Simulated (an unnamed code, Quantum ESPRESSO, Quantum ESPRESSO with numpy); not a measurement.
# MgO2: band edges in two programs, part 3 of 4

Aim: do two plane-wave programs agree on the gap, masses and deformation potentials of MgO2?

Quantum ESPRESSO 7.5 and the unnamed code; DFT PBEsol, scalar-relativistic, plane waves, PseudoDojo stringent norm-conserving pseudopotentials (the session's first sound run).

So far, gap (eV): step 4 (effective masses, Quantum ESPRESSO) 2.42. Also hole density-of-states mass at 300 K (m_e): step 5 (transport from the interpolated bands, Quantum ESPRESSO) 6.44.

## 6. Deformation potentials, Quantum ESPRESSO

Levels of different cells share no zero. Differences between bands need none; single edges are taken against the potential at the nuclei and a deep semicore band.

Numbers from this step:

```yaml
modulus_for_uniform_scaling_voigt: 134.7 GPa
conduction_volume_potential: -1.475 eV, from the deepest semicore band
valence_volume_potential: 3.327 eV, from the deepest semicore band
longitudinal_constants: 191.8, 191.8, 374 GPa, along x, y and z of the run's Cartesian frame, ions relaxed
effective_acoustic_potentials: 6.93, 3.92 eV, electrons and holes, as the scattering model takes them: the volume part, with a shear part where a uniaxial potential or b and d were obtained; below cubic symmetry the r.m.s. over the strain directions that were run, each counted once
bulk_modulus: 127.8 GPa
volume_deformation_potential_of_the_gap: -4.802 eV, dE_gap/dlnV
pressure_coefficient_of_the_gap: 24.9 meV/GPa
```

Central differences at +-0.01; hydro per unit volume strain; mean over a degenerate set; potential at the nuclei: smooth potential under a Gaussian of 0.2 Å, mean over atoms; neither reference gives absolute potentials. Deformation, by row:

| strain | band | point | kx (Å⁻¹) | ky (Å⁻¹) | kz (Å⁻¹) | dE/d(strain), from the electrostatic potential at the nuclei (eV) | the same from the deepest semicore band (eV) | lowest branch less the mean (eV) | highest branch less the mean (eV) |
| --- | --- | --- | --- | --- | --- | --- | --- | --- | --- |
| hydro | conduction | T | 0 | 0 | -0.909 | -4.293 | -1.475 | - | - |
| hydro | valence | T | 0 | 0 | -0.909 | 0.508 | 3.327 | 0 | 0 |
| xx | conduction | T | 0 | 0 | -0.909 | -0.526 | 2.5 | - | - |
| xx | valence | T | 0 | 0 | -0.909 | 0.241 | 3.266 | -2.874 | 2.874 |
| zz | conduction | T | 0 | 0 | -0.909 | -11.88 | -9.471 | - | - |
| zz | valence | T | 0 | 0 | -0.909 | 1.023 | 3.428 | 0 | 0 |

One per cent more volume, by uniform scaling, moves the gap of 2.42 eV by -48 meV.

## 7. Zone-centre phonons and dielectric response, Quantum ESPRESSO

The response to fields and displacements at Γ gives ε∞, the Born charges and the optical modes.

This step: DFT PBEsol, scalar-relativistic, plane waves, PseudoDojo stringent norm-conserving pseudopotentials (Quantum ESPRESSO 7.5).

Input file ph.in:

```
phonons
 &inputph
    prefix='x',
    outdir='./tmp',
    fildyn='g.dyn',
    tr2_ph=1.0d-16,
    epsil=.true.,
 /
0.000000000 0.000000000 0.000000000
```

Input file scf.in:

```
 &control
    calculation='scf',
    prefix='x',
    outdir='./tmp',
    pseudo_dir='./pseudo',
    tprnfor=.true.,
    tstress=.true.,
 /
 &system
    ibrav=0,
    nat=3,
    ntyp=2,
    ecutwfc=92.0,
    occupations='fixed',
    nbnd=13,
 /
 &electrons
    conv_thr=1.0d-12,
    mixing_beta=0.7,
    electron_maxstep=100,
 /
ATOMIC_SPECIES
 Mg     24.3050  Mg.upf
 O      15.9990  O.upf
CELL_PARAMETERS angstrom
     1.584393517    0.914750024    3.456714107
    -1.584393517    0.914750024    3.456714107
     0.000000000   -1.829500047    3.456714107
ATOMIC_POSITIONS crystal
 Mg     0.000000000   0.000000000   0.000000000
 O      0.429122485   0.429122485   0.429122485
 O      0.570877515   0.570877515   0.570877515
K_POINTS automatic
 9 9 9 0 0 0
```

The run is started by

```bash
> OMP_NUM_THREADS=1 mpirun -n 4 ph.x -nk 4 -in ph.in > ph.out
```

What it wrote:

```text
[banner, memory and clock lines left out]
Program PHONON v.7.5

     ./tmp/x.save/

     IMPORTANT: XC functional enforced from input :
     Exchange-correlation= PBESOL
                           (   1   4  10   8   0   0   0)
     Any further DFT definition will be discarded
     Please, verify this is what you really want

     G-vector sticks info

     Reading collected, re-writing distributed wavefunctions in ./tmp/

     Number and degeneracy of irreps per q-point
       N         xq(1)         xq(2)         xq(3)   N irreps
       1   0.000000000   0.000000000   0.000000000       6
        1   2   1   1   2   2

     Calculation of q =    0.0000000   0.0000000   0.0000000

     phonons

     bravais-lattice index     =            0
     lattice parameter (alat)  =       7.3907  a.u.
     unit-cell volume          =     202.8508 (a.u.)^3
     number of atoms/cell      =            3
     number of atomic types    =            2
     kinetic-energy cut-off    =      92.0000  Ry
     charge density cut-off    =     368.0000  Ry
     convergence threshold     =      1.0E-16
     beta                      =       0.7000
     number of iterations used =            4
     Exchange-correlation= PBESOL
                           (   1   4  10   8   0   0   0)

     celldm(1)=    7.39072  celldm(2)=    0.00000  celldm(3)=    0.00000
     celldm(4)=    0.00000  celldm(5)=    0.00000  celldm(6)=    0.00000

     crystal axes: (cart. coord. in units of alat)
               a(1) = (  0.4051  0.2339  0.8838 )
               a(2) = ( -0.4051  0.2339  0.8838 )
               a(3) = (  0.0000 -0.4678  0.8838 )

     reciprocal axes: (cart. coord. in units 2 pi/alat)
               b(1) = (  1.2342  0.7126  0.3771 )
               b(2) = ( -1.2342  0.7126  0.3771 )
               b(3) = (  0.0000 -1.4252  0.3771 )

     Atoms inside the unit cell:

     Cartesian axes

     site n.  atom      mass           positions (alat units)
        1  Mg     24.3050   tau(    1) = (    0.00000    0.00000    0.00000  )
        2  O      15.9990   tau(    2) = (   -0.00000    0.00000    1.13783  )
        3  O      15.9990   tau(    3) = (   -0.00000    0.00000    1.51370  )

     Computing dynamical matrix for
                    q = (   0.0000000   0.0000000   0.0000000 )

     13 Sym.Ops. (with q -> -q+G )

     G cutoff =  509.1691  (  24141 G-vectors)     FFT grid: ( 45, 45, 45)
     number of k points=    85
                       cart. coord. in units 2pi/alat
        k(    1) = (   0.0000000   0.0000000   0.0000000), wk =   0.0027435
        k(    2) = (   0.0000000  -0.1583514   0.0419045), wk =   0.0164609
        k(    3) = (   0.0000000  -0.3167028   0.0838090), wk =   0.0164609
        k(    4) = (   0.0000000  -0.4750542   0.1257136), wk =   0.0164609
        k(    5) = (   0.0000000  -0.6334056   0.1676181), wk =   0.0164609
        k(    6) = (  -0.1371363  -0.0791757   0.0838090), wk =   0.0164609
        k(    7) = (  -0.1371363  -0.2375271   0.1257136), wk =   0.0329218
        k(    8) = (  -0.1371363  -0.3958785   0.1676181), wk =   0.0329218
        k(    9) = (  -0.1371363  -0.5542299   0.2095226), wk =   0.0329218
        k(   10) = (  -0.1371363   0.7125813  -0.1257136), wk =   0.0329218
        k(   11) = (  -0.1371363   0.5542299  -0.0838090), wk =   0.0329218
        k(   12) = (  -0.1371363   0.3958785  -0.0419045), wk =   0.0329218
        k(   13) = (  -0.1371363   0.2375271  -0.0000000), wk =   0.0164609
        k(   14) = (  -0.2742727  -0.1583514   0.1676181), wk =   0.0164609
        k(   15) = (  -0.2742727  -0.3167028   0.2095226), wk =   0.0329218
        k(   16) = (  -0.2742727  -0.4750542   0.2514271), wk =   0.0329218
[...]
k(   78) = (   0.0000000   1.1084599   0.0838090), wk =   0.0164609
        k(   79) = (   0.0000000   0.9501085   0.1257136), wk =   0.0164609
        k(   80) = (  -0.1371363  -0.0791757   0.4609498), wk =   0.0164609
        k(   81) = (  -0.1371363   1.1876356   0.1257136), wk =   0.0329218
        k(   82) = (  -0.1371363   1.0292842   0.1676181), wk =   0.0329218
        k(   83) = (   0.9599544   0.5542299  -0.2095226), wk =   0.0164609
        k(   84) = (  -0.0000000  -0.0000000   0.5028543), wk =   0.0054870
        k(   85) = (  -0.0000000   1.2668113   0.1676181), wk =   0.0164609

     PseudoPot. # 1 for Mg read from file:
     ./pseudo/Mg.upf
     Pseudo is Norm-conserving, Zval = 10.0
     Using radial grid of 1510 points,  4 beta functions with:
                l(1) =   0
                l(2) =   0
                l(3) =   1
                l(4) =   1

     PseudoPot. # 2 for O  read from file:
     ./pseudo/O.upf
     Pseudo is Norm-conserving + core correction, Zval =  6.0
     Using radial grid of  936 points,  5 beta functions with:
                l(1) =   0
                l(2) =   0
                l(3) =   1
                l(4) =   1
                l(5) =   2

     Mode symmetry, D_3d (-3m)  point group:

     Electric field:
     Dielectric constant
     Born effective charges as d Force / d E

     Atomic displacements:
     There are    6 irreducible representations

     Representation     1      1 modes -  To be done

     Representation     2      2 modes -  To be done

     Representation     3      1 modes -  To be done

     Representation     4      1 modes -  To be done

     Representation     5      2 modes -  To be done

     Representation     6      2 modes -  To be done

     Alpha used in Ewald sum =   2.8000

     Electric Fields Calculation

      thresh= 1.000E-02 alpha_mix =  0.700 |ddv_scf|^2 =  1.264E-07

      thresh= 3.555E-05 alpha_mix =  0.700 |ddv_scf|^2 =  2.459E-07

      thresh= 4.959E-05 alpha_mix =  0.700 |ddv_scf|^2 =  1.317E-09

      thresh= 3.629E-06 alpha_mix =  0.700 |ddv_scf|^2 =  3.595E-11

      thresh= 5.996E-07 alpha_mix =  0.700 |ddv_scf|^2 =  3.372E-13

      thresh= 5.807E-08 alpha_mix =  0.700 |ddv_scf|^2 =  2.242E-14

      thresh= 1.497E-08 alpha_mix =  0.700 |ddv_scf|^2 =  8.968E-17

     End of electric fields calculation

          Dielectric constant in cartesian axis

          (       2.819608927      -0.000000000       0.000000000 )
          (      -0.000000000       2.819608926      -0.000000000 )
          (       0.000000000      -0.000000000       4.060031567 )

          Effective charges (d Force / dE) in cartesian axis without acoustic sum rule applied (asr)

           atom    1  Mg    Mean Z*:        2.03970
      Ex  (        2.02610        0.00000       -0.00000 )
      Ey  (       -0.00000        2.02610        0.00000 )
      Ez  (       -0.00000        0.00000        2.06690 )
           atom    2  O     Mean Z*:       -1.01969
      Ex  (       -1.01273        0.00000        0.00000 )
      Ey  (        0.00000       -1.01273        0.00000 )
      Ez  (       -0.00000        0.00000       -1.03361 )
           atom    3  O     Mean Z*:       -1.01969
      Ex  (       -1.01273        0.00000        0.00000 )
      Ey  (       -0.00000       -1.01273        0.00000 )
      Ez  (       -0.00000        0.00000       -1.03361 )

          Effective charges Sum: Mean:        0.00033
              0.00065       -0.00000       -0.00000
              0.00000        0.00065        0.00000
             -0.00000        0.00000       -0.00033

          Effective charges (d Force / dE) in cartesian axis with asr applied:
           atom    1  Mg    Mean Z*:        2.03959
      E*x (        2.02589        0.00000       -0.00000 )
      E*y (        0.00000        2.02589        0.00000 )
      E*z (        0.00000        0.00000        2.06701 )
           atom    2  O     Mean Z*:       -1.01980
      E*x (       -1.01294       -0.00000        0.00000 )
      E*y (        0.00000       -1.01294       -0.00000 )
      E*z (        0.00000       -0.00000       -1.03351 )
           atom    3  O     Mean Z*:       -1.01980
      E*x (       -1.01294        0.00000        0.00000 )
      E*y (       -0.00000       -1.01294       -0.00000 )
      E*z (       -0.00000       -0.00000       -1.03351 )

     Representation #   1 mode #   1

     Self-consistent Calculation

      thresh= 1.000E-02 alpha_mix =  0.700 |ddv_scf|^2 =  1.607E-05

      thresh= 4.009E-04 alpha_mix =  0.700 |ddv_scf|^2 =  4.387E-06

      thresh= 2.094E-04 alpha_mix =  0.700 |ddv_scf|^2 =  9.459E-08

      thresh= 3.076E-05 alpha_mix =  0.700 |ddv_scf|^2 =  2.920E-10

      thresh= 1.709E-06 alpha_mix =  0.700 |ddv_scf|^2 =  3.912E-12

      thresh= 1.978E-07 alpha_mix =  0.700 |ddv_scf|^2 =  7.663E-14

      thresh= 2.768E-08 alpha_mix =  0.700 |ddv_scf|^2 =  1.690E-15

      thresh= 4.111E-09 alpha_mix =  0.700 |ddv_scf|^2 =  1.495E-17

     End of self-consistent calculation

     Convergence has been achieved

     Representation #   2 modes #   2   3

     Self-consistent Calculation

      thresh= 1.000E-02 alpha_mix =  0.700 |ddv_scf|^2 =  5.805E-07

[...]
End of self-consistent calculation

     Convergence has been achieved

     Representation #   3 mode #   4

     Self-consistent Calculation

[...]
End of self-consistent calculation

     Convergence has been achieved

     Representation #   4 mode #   5

     Self-consistent Calculation

[...]
End of self-consistent calculation

     Convergence has been achieved

     Representation #   5 modes #   6   7

     Self-consistent Calculation

[...]
thresh= 2.173E-09 alpha_mix =  0.700 |ddv_scf|^2 =  2.326E-17

     End of self-consistent calculation

     Convergence has been achieved

     Representation #   6 modes #   8   9

     Self-consistent Calculation

      thresh= 1.000E-02 alpha_mix =  0.700 |ddv_scf|^2 =  3.279E-06

      thresh= 1.811E-04 alpha_mix =  0.700 |ddv_scf|^2 =  1.401E-08

      thresh= 1.184E-05 alpha_mix =  0.700 |ddv_scf|^2 =  3.147E-10

      thresh= 1.774E-06 alpha_mix =  0.700 |ddv_scf|^2 =  1.742E-11

      thresh= 4.173E-07 alpha_mix =  0.700 |ddv_scf|^2 =  2.892E-13

      thresh= 5.377E-08 alpha_mix =  0.700 |ddv_scf|^2 =  1.435E-15

      thresh= 3.788E-09 alpha_mix =  0.700 |ddv_scf|^2 =  6.751E-17

     End of self-consistent calculation

     Convergence has been achieved

     Number of q in the star =    1
     List of q in the star:
          1   0.000000000   0.000000000   0.000000000

          Dielectric constant in cartesian axis

          (       2.819608927      -0.000000000       0.000000000 )
          (      -0.000000000       2.819608926      -0.000000000 )
          (       0.000000000      -0.000000000       4.060031567 )

          Effective charges (d Force / dE) in cartesian axis without acoustic sum rule applied (asr)

           atom    1  Mg    Mean Z*:        2.03970
      Ex  (        2.02610        0.00000       -0.00000 )
      Ey  (       -0.00000        2.02610        0.00000 )
      Ez  (       -0.00000        0.00000        2.06690 )
           atom    2  O     Mean Z*:       -1.01969
      Ex  (       -1.01273        0.00000        0.00000 )
      Ey  (        0.00000       -1.01273        0.00000 )
      Ez  (       -0.00000        0.00000       -1.03361 )
           atom    3  O     Mean Z*:       -1.01969
      Ex  (       -1.01273        0.00000        0.00000 )
      Ey  (       -0.00000       -1.01273        0.00000 )
      Ez  (       -0.00000        0.00000       -1.03361 )

          Effective charges Sum: Mean:        0.00033
              0.00065       -0.00000       -0.00000
              0.00000        0.00065        0.00000
             -0.00000        0.00000       -0.00033

          Effective charges (d Force / dE) in cartesian axis with asr applied:
           atom    1  Mg    Mean Z*:        2.03959
      E*x (        2.02589        0.00000       -0.00000 )
      E*y (        0.00000        2.02589        0.00000 )
      E*z (        0.00000        0.00000        2.06701 )
           atom    2  O     Mean Z*:       -1.01980
      E*x (       -1.01294       -0.00000        0.00000 )
      E*y (        0.00000       -1.01294       -0.00000 )
      E*z (        0.00000       -0.00000       -1.03351 )
           atom    3  O     Mean Z*:       -1.01980
      E*x (       -1.01294        0.00000        0.00000 )
      E*y (       -0.00000       -1.01294       -0.00000 )
      E*z (       -0.00000       -0.00000       -1.03351 )

     Diagonalizing the dynamical matrix

     q = (    0.000000000   0.000000000   0.000000000 )

 **************************************************************************
     freq (    1) =      -0.393672 [THz] =     -13.131490 [cm-1]
     freq (    2) =      -0.393672 [THz] =     -13.131490 [cm-1]
     freq (    3) =       0.616848 [THz] =      20.575843 [cm-1]
     freq (    4) =       9.112338 [THz] =     303.954887 [cm-1]
     freq (    5) =       9.112338 [THz] =     303.954887 [cm-1]
     freq (    6) =      11.295743 [THz] =     376.785430 [cm-1]
     freq (    7) =      12.257262 [THz] =     408.858259 [cm-1]
     freq (    8) =      12.257262 [THz] =     408.858259 [cm-1]
     freq (    9) =      28.323454 [THz] =     944.768746 [cm-1]
 **************************************************************************

     Mode symmetry, D_3d (-3m)  point group:

     freq (   1-   2) =        -13.1  [cm-1]   --> E_u  L_3'       I
     freq (   3-   3) =         20.6  [cm-1]   --> A_2u L_2'       I
     freq (   4-   5) =        304.0  [cm-1]   --> E_g  L_3        R
     freq (   6-   6) =        376.8  [cm-1]   --> A_2u L_2'       I
     freq (   7-   8) =        408.9  [cm-1]   --> E_u  L_3'       I
     freq (   9-   9) =        944.8  [cm-1]   --> A_1g L_1        R
```

ε∞:

```
2.82 0.00 0.00
0.00 2.82 0.00
0.00 0.00 4.06
```

Born charge (rows field, columns displacement), before the sum rule (e), principal values of the symmetric part by kind of site:

| atom | atoms with these values | low | middle | high | mean |
| --- | --- | --- | --- | --- | --- |
| Mg1 | 1 | 2.03 | 2.03 | 2.07 | 2.04 |
| O2 | 2 | -1.03 | -1.01 | -1.01 | -1.02 |

In full for O2:

```
-1.01  0.00  0.00
 0.00 -1.01  0.00
 0.00  0.00 -1.03
```

Normalised displacements of the dynamical-matrix file; no sum rule. Modes at Γ, with each element's share of the kinetic energy (negative means imaginary):

| mode | frequency (cm⁻¹) | symmetry | Mg % | O % |
| --- | --- | --- | --- | --- |
| 1 | -13.1 | E_u L_3' I | 43 | 57 |
| 2 | -13.1 | E_u L_3' I | 43 | 57 |
| 3 | 20.6 | A_2u L_2' I | 43 | 57 |
| 4 | 304.0 | E_g L_3 R | 0 | 100 |
| 5 | 304.0 | E_g L_3 R | 0 | 100 |
| 6 | 376.8 | A_2u L_2' I | 57 | 43 |
| 7 | 408.9 | E_u L_3' I | 57 | 43 |
| 8 | 408.9 | E_u L_3' I | 57 | 43 |
| 9 | 944.8 | A_1g L_1 R | 0 | 100 |

Displacements in mode 2 (-13.1 cm⁻¹), the largest set to 1:
```
Mg1  0.00 -1.00  0.00
O2   0.00 -1.00  0.00
O3   0.00 -1.00  0.00
```

Displacements in mode 9 (944.8 cm⁻¹), the largest set to 1:
```
Mg1  0.00  0.00  0.00
O2   0.00  0.00 -1.00
O3   0.00  0.00  1.00
```

The three lowest modes stand at up to 21 cm⁻¹ in size, where pure translations would give zero.

## 8. Modes, infrared intensities and the static constant, Quantum ESPRESSO

The dynamical matrix is diagonalised with the sum rule, and the modes' dipoles give the ionic part of the static constant.

Input file dynmat.in:

```
 &input
    fildyn='g.dyn',
    asr='simple',
    fileig='dynmat.eig',
    lperm=.true.,
 /
```

The run is started by

```bash
> dynmat.x -in dynmat.in > dynmat.out
```

What it wrote:

```text
[banner, memory and clock lines left out]
Program DYNMAT v.7.5

     Reading Dynamical Matrix from file g.dyn
     ...Force constants read
     ...epsilon and Z* read
     A direction for q was not specified:TO-LO splitting will be absent

     Polarizability (A^3 units)
     multiply by 0.573276 for Clausius-Mossotti correction
         4.352596   -0.000000    0.000000
        -0.000000    4.352596   -0.000000
         0.000000   -0.000000    7.319750

     IR activities are in (D/A)^2/amu units

# mode   [cm-1]    [THz]      IR
    1     -0.00   -0.0000    0.0000
    2      0.00    0.0000    0.0000
    3      0.00    0.0000    0.0000
    4    303.93    9.1115    0.0000
    5    303.93    9.1115    0.0000
    6    376.01   11.2723    7.1362
    7    409.14   12.2657    6.8551
    8    409.14   12.2657    6.8551
    9    944.81   28.3247    0.0000

Electronic dielectric permittivity tensor (relative, adimensional)
         2.819609   -0.000000    0.000000
        -0.000000    2.819609   -0.000000
         0.000000   -0.000000    4.060032

 ... with zone-center polar mode contributions
         5.725224    0.000000    0.000000
         0.000000    5.725224    0.000000
         0.000000    0.000000    7.641438

00    -0.000000   0.000000   )
 (  0.022294   0.000000     0.517076   0.000000     0.000000   0.000000   )
 (  0.022294   0.000000     0.517076   0.000000     0.000000   0.000000   )
     freq (    9) =      28.324691 [THz] =     944.809980 [cm-1]
 (  0.000000   0.000000     0.000000   0.000000    -0.000000   0.000000   )
 (  0.000000   0.000000     0.000000   0.000000    -0.707107   0.000000   )
 ( -0.000000   0.000000    -0.000000   0.000000     0.707107   0.000000   )
 **************************************************************************
```

Unit eigenvectors of the mass-weighted matrix after the sum rule; no LO-TO term. The modes at Γ (shares of kinetic energy by element, %):

| mode | frequency (cm⁻¹) | symmetry | Mg % | O % |
| --- | --- | --- | --- | --- |
| 1 | 0.0 | E_u L_3' I | 43 | 57 |
| 2 | 0.0 | E_u L_3' I | 43 | 57 |
| 3 | 0.0 | A_2u L_2' I | 43 | 57 |
| 4 | 303.9 | E_g L_3 R | 0 | 100 |
| 5 | 303.9 | E_g L_3 R | 0 | 100 |
| 6 | 376.0 | A_2u L_2' I | 57 | 43 |
| 7 | 409.1 | E_u L_3' I | 57 | 43 |
| 8 | 409.1 | E_u L_3' I | 57 | 43 |
| 9 | 944.8 | A_1g L_1 R | 0 | 100 |

Displacements in mode 5 (303.9 cm⁻¹), the largest set to 1:
```
Mg1  0.00  0.00  0.00
O2   0.13  1.00  0.00
O3  -0.13 -1.00  0.00
```

Displacements in mode 6 (376.0 cm⁻¹), the largest set to 1:
```
Mg1  0.00  0.00  1.00
O2   0.00  0.00 -0.76
O3   0.00  0.00 -0.76
```

Each mode apart, no LO-TO term. Lines of the infrared spectrum (strongest = 100):

| position (cm⁻¹) | lines merged | label | IR intensity, relative |
| --- | --- | --- | --- |
| 304 | 2 | E_g L_3 R | 0.0 |
| 376 | 1 | A_2u L_2' I | 52 |
| 409 | 2 | E_u L_3' I | 100 |
| 945 | 1 | A_1g L_1 R | 0.0 |

ε₀ (ions relaxed, fixed cell):

```
5.73 0.00 0.00
0.00 5.73 0.00
0.00 0.00 7.64
```

The highest mode in this list at Γ, 944.8 cm⁻¹, is mostly motion of O (100 % of the kinetic energy). The infrared spectrum is led by the line at 409 cm⁻¹ (E_u L_3' I), followed by 376 (A_2u L_2' I).

(Continued in part 4 of 4.)

[Launcher and loader lines and one remark on files are left out of these logs.]

[Logs are printed without paths, hosts, clocks, repeated set-up lines and the standing remarks that a program may print on its own settings, such as how far it seeks lower states.]

[Hosts, paths, dates, database ids (printed as entryN), source tags and the programs' standing remarks are cut or masked in the printed files.]
